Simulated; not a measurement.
# ZrO2 (P4_2/nmc): the dielectric response by several routes

Wanted: ε∞ of ZrO2 (P4_2/nmc) from perturbation theory, a sum over states and the RPA step of G0W0, with cost.

Method: linear response on PBE, plane waves, PAW.

Most raw output is cut from this account.

### 1. The structure

The structure is tetragonal, space group P4_2/nmc (No. 137). Conventional cell: a = 3.596 Å, b = 3.596 Å, c = 5.177 Å, α = 90.00°, β = 90.00°, γ = 90.00°. Zr has 8 O at 2.08 to 2.37 Å nearest. O has 4 Zr at 2.08 to 2.37 Å nearest. Farther neighbours and most contacts between anions are not listed.

The cell and positions come from the Crystallography Open Database and are kept as given unless a step says otherwise. This is not the form that ZrO2 usually takes at ambient conditions.

### 2. Response to a homogeneous field

ε∞ sets how strongly the crystal screens. Perturbation theory gives it with local fields and without a sum over empty bands.

This step: dielectric response by perturbation theory, PBE, plane waves, PAW; PAW set soft_1.

The input, input.yaml:

```yaml
crystal:
  lattice:
    - [3.5961, 0.0, 0.0]
    - [0.0, 3.5961, 0.0]
    - [0.0, 0.0, 5.177]
  atoms:
    - { symbol: Zr, position: [0.0, 0.0, 0.0] }
    - { symbol: Zr, position: [0.5, 0.5, 0.5] }
    - { symbol: O, position: [0.0, 0.5, 0.203] }
    - { symbol: O, position: [0.0, 0.5, 0.703] }
    - { symbol: O, position: [0.5, 0.0, 0.297] }
    - { symbol: O, position: [0.5, 0.0, 0.797] }
kpoints:
  mp_grid: { grid: [6, 6, 4] }
hamiltonian:
  xc: pbe
  pseudopotentials: { kind: paw, paw: { folder: soft_1 } }
scf:
  occupations: { method: fixed }
dielectric: {}
```

Launch:

```
dft run input.yaml --threads 3 --pin off --max-ram 92160MiB --backend cuda --events-out ev --progress --plain --runs-dir out --devices 1 --max-vram 13GiB
```

The job ended after 23 s (1 × NVIDIA H100 80GB HBM3 (shared by 6 runs) with 3 threads of AMD EPYC 7R13 (Zen 3), shared host; peak memory 1.4 GiB; 27 s of CPU time).

Numbers from this step:

- stated error of ε∞: 0.017

One over ε∞ averages 0.18, somewhat under the quarter of exact exchange in PBE0.

High-frequency dielectric tensor:

```
5.74 0.00 0.00
0.00 5.74 0.00
0.00 0.00 5.15
```

Born effective charge (e), principal values of the symmetric part by kind of site:

| atom | atoms with these values | low | middle | high | mean |
| --- | --- | --- | --- | --- | --- |
| Zr1 | 2 | 5.00 | 5.77 | 5.77 | 5.52 |
| O3 | 4 | -3.63 | -2.50 | -2.14 | -2.76 |

In full for O3:

```
-2.14  0.00  0.00
 0.00 -3.63  0.00
 0.00  0.00 -2.50
```

### 3. Independent-particle spectrum

The independent-particle spectrum shows where the oscillator strength lies, before excitons and local fields.

This step: independent-particle optics on PBE, plane waves, PAW; PAW set soft_1.

input.yaml: that of step 2 with these lines changed.

```diff
@@ -19,2 +19,4 @@
   occupations: { method: fixed }
-dielectric: {}
+  n_extra_bands: 45
+output:
+  optics: { e_range: [0, 25], de: 0.1, sigma: 0.2 }
```

The job ended after 15 s (1 × NVIDIA H100 80GB HBM3 (shared by 6 runs) with 3 threads; peak memory 1.4 GiB).

Numbers from this step:

```yaml
eps_infinity_without_local_fields_xx_yy_zz: 5.866, 5.866, 5.331
electrons_in_the_f_sum_xx_yy_zz: 35.09, 35.09, 34.97
bands_in_the_explicit_sum_the_static_value_is_completed_to_all_bands: 69
```

The sum gives ε∞ = 5.87 and 5.33 without local fields.

The ε₂ has structure finer than the step of the table below, so its rows give means over 1 eV, whole bins alone (the curve runs from 0 to 25 eV). Peaks (eV: height): xx=yy 5.9: 8.07, 7.9: 11.1, 20.6: 2.67; zz 8.3: 11.3, 20.6: 2.90.

Independent particles, no local fields, Gaussian width 0.2 eV. Table of ε₂ by photon energy; means over each step:

| photon energy (eV) | xx=yy | zz |
| --- | --- | --- |
| 3 | 0 | 0 |
| 4 | 0.559 | 0.0285 |
| 5 | 4.38 | 2.75 |
| 6 | 6.83 | 5.01 |
| 7 | 7.81 | 6.48 |
| 8 | 10.5 | 10.6 |
| 9 | 7.32 | 8.65 |
| 10 | 5.14 | 4.55 |
| 11 | 3.12 | 2.88 |
| 12 | 1.65 | 1.19 |
| 13 | 0.643 | 0.598 |
| 14 | 0.615 | 0.793 |
| 15 | 0.994 | 1.28 |
| 16 | 1.10 | 1.07 |
| 17 | 0.789 | 0.769 |
| 18 | 1.07 | 1.11 |
| 19 | 1.21 | 1.11 |
| 20 | 1.88 | 2.07 |
| 21 | 2.35 | 2.56 |
| 22 | 1.62 | 1.72 |
| 23 | 1.22 | 1.53 |
| 24 | 0.966 | 0.843 |

The loss function has structure finer than the step of the table below, so its rows give means over 0.5 eV, whole bins alone (the curve runs from 0 to 25 eV). Peaks (eV: height): xx=yy 13.50: 2.58; zz 13.30: 2.53, 24.40: 1.23.

Independent particles, no local fields, Gaussian width 0.2 eV. The loss function by photon energy; means over each step:

| photon energy (eV) | xx=yy | zz |
| --- | --- | --- |
| 3.5 | 6.7e-6 | 0 |
| 4.0 | 0.00349 | 4.0e-5 |
| 4.5 | 0.0198 | 0.00559 |
| 5.0 | 0.0374 | 0.0282 |
| 5.5 | 0.0515 | 0.0518 |
| 6.0 | 0.0801 | 0.0648 |
| 6.5 | 0.0756 | 0.0682 |
| 7.0 | 0.0739 | 0.0555 |
| 7.5 | 0.0760 | 0.0670 |
| 8.0 | 0.0879 | 0.0824 |
| 8.5 | 0.115 | 0.0899 |
| 9.0 | 0.134 | 0.106 |
| 9.5 | 0.144 | 0.139 |
| 10.0 | 0.158 | 0.178 |
| 10.5 | 0.189 | 0.199 |
| 11.0 | 0.216 | 0.189 |
| 11.5 | 0.236 | 0.264 |
| 12.0 | 0.316 | 0.417 |
| 12.5 | 0.372 | 0.690 |
| 13.0 | 0.625 | 1.42 |
| 13.5 | 2.05 | 1.45 |
| 14.0 | 1.05 | 0.533 |
| 14.5 | 0.772 | 0.516 |
| 15.0 | 0.600 | 0.563 |
| 15.5 | 0.592 | 0.615 |
| 16.0 | 0.701 | 0.697 |
| 16.5 | 0.703 | 0.670 |
| 17.0 | 0.578 | 0.426 |
| 17.5 | 0.383 | 0.344 |
| 18.0 | 0.352 | 0.351 |
| 18.5 | 0.395 | 0.380 |
| 19.0 | 0.367 | 0.284 |
| 19.5 | 0.310 | 0.247 |
| 20.0 | 0.281 | 0.253 |
| 20.5 | 0.315 | 0.285 |
| 21.0 | 0.411 | 0.372 |
| 21.5 | 0.522 | 0.502 |
| 22.0 | 0.624 | 0.587 |
| 22.5 | 0.696 | 0.540 |
| 23.0 | 0.817 | 0.648 |
| 23.5 | 0.933 | 0.924 |
| 24.0 | 0.954 | 1.18 |
| 24.5 | 1.05 | 1.20 |

### 4. RPA screening from the G0W0 run

G0W0 replaces the xc potential by the self-energy, built once from these orbitals. Only a window of levels is corrected, while the sums run over the empty bands that the input names. This step takes PAW set soft_1 files.

This step: G0W0 on PBE, plane waves, PAW; PAW set soft_1.

input.yaml: that of step 3 with these lines changed.

```diff
@@ -19,4 +19,7 @@
   occupations: { method: fixed }
-  n_extra_bands: 45
-output:
-  optics: { e_range: [0, 25], de: 0.1, sigma: 0.2 }
+gw:
+  n_empty_bands: 530
+  ecut_chi: 230.0
+  qp_bands: [v2, c2]
+  qp_kpoints: band_edges
+  screening: { model: contour_deformation }
```

It took 1.9 min on 1 × NVIDIA H100 80GB HBM3 (shared by 6 runs) with 3 threads; peak memory 2.6 GiB; 3.5 min of CPU time.

Numbers from this step:

| Quantity | Value |
| --- | --- |
| bands summed | 554 |
| RPA ε∞ on this mesh (eigenvalues) | 4.927, 5.489, 5.489 |
| plane waves in the screening matrix | 521 |
| G0W0 gap on the mesh | 5.593 eV |
| k of the valence top | 0.1667, 0.1667, 0 |
| k of the conduction bottom | 0, 0, 0 |
| starting gap on the mesh | 4.034 eV |
| least direct G0W0 gap on the computed points | 5.701 eV |

The gap on the mesh goes from 4.03 eV to 5.59 eV, a correction of +1.56 eV. Between the two edge states, bare exchange in place of the xc potential would open the gap by 11.45 eV, and correlation takes back 9.89 eV.

Mean over the mesh in bins of 0.25 1/Å. The static inverse dielectric function, diagonal by length of q+G:

length of q+G (Å⁻¹), static inverse dielectric function, diagonal and a bar from the least value:
```
     0.30      0.204 
     0.49      0.229 #
     0.73      0.273 ###
     1.01      0.337 #####
     1.27      0.401 ########
     1.51      0.463 ##########
     1.77      0.524 ############
     2.01      0.580 ##############
     2.26      0.631 ################
     2.50      0.678 ##################
     2.75      0.718 ####################
     3.00      0.753 #####################
     3.25      0.783 ######################
     3.50      0.809 #######################
     3.76      0.832 ########################
     4.01      0.851 #########################
     4.25      0.868 ##########################
     4.50      0.882 ##########################
     4.75      0.896 ###########################
     5.00      0.908 ###########################
     5.25      0.919 ############################
     5.50      0.929 ############################
     5.75      0.938 ############################
     6.00      0.946 #############################
     6.25      0.954 #############################
     6.50      0.961 #############################
     6.75      0.967 #############################
     7.00      0.972 ##############################
     7.25      0.976 ##############################
     7.50      0.980 ##############################
     7.70      0.983 ##############################
```

### 5. The values together

Times are wall times on 1 × NVIDIA H100 80GB HBM3 (shared by 6 runs) with 3 threads of AMD EPYC 7R13 (Zen 3), shared host, good to a factor of about two.

| method | mesh | ε∞, low | middle | high | mean | time |
| --- | --- | --- | --- | --- | --- | --- |
| perturbation theory (local fields and xc kernel) | 6×6×4 (response on 144 points) | 5.15 | 5.74 | 5.74 | 5.54 | 23 s |
| sum over states (no local fields) | 6×6×4 | 5.33 | 5.87 | 5.87 | 5.69 | 15 s |
| RPA with local fields, on the GW mesh | 6×6×4 | 4.93 | 5.49 | 5.49 | 5.30 | 1.9 min |

### 6. Outcome

| Item | Value |
| --- | --- |
| perturbation theory (local fields and xc kernel) | 5.15, 5.74, 5.74 |
| sum over states (no local fields) | 5.33, 5.87, 5.87 |
| RPA with local fields, on the GW mesh | 4.93, 5.49, 5.49 |

In words: Mean Born effective charge: Zr1 5.52, O3 -2.76 e. The most distinct maxima of the ε₂ (xx=yy) lie at 5.9, 7.9 and 20.6 eV, the highest at 7.9 eV. The loss function (xx=yy) has its highest peak at 13.5 eV. The sum without local fields gives 5.69 in the mean against 5.54 by perturbation theory; local fields lower ε∞ and the xc kernel gives part of it back, though the sum also carries the error of its own mesh. The RPA values on the 6×6×4 mesh average 0.96 times those of perturbation theory (means 5.30 and 5.54). Without the xc kernel RPA should lie a little lower, as the mean does. PBE usually puts the gap too low, which tends to raise ε∞. Ions are clamped, so the lattice part of the static constant is not in these numbers.

[Paths, hosts, dates, memory and timing lines, banners, echoed tables and standing remarks are left out of the program output.]

[Logs are printed without paths, hosts, clocks, repeated set-up lines and the standing remarks that a program may print on its own settings, such as how far it seeks lower states.]

[Runs of the session that timed out or met a known fault of the program may be left out.]

[Cells called generated may have been cut or substituted from an entry of the Crystallography Open Database or the Materials Project.]

[Hosts, paths, dates, database ids (printed as entryN), source tags and the programs' standing remarks are cut or masked in the printed files.]
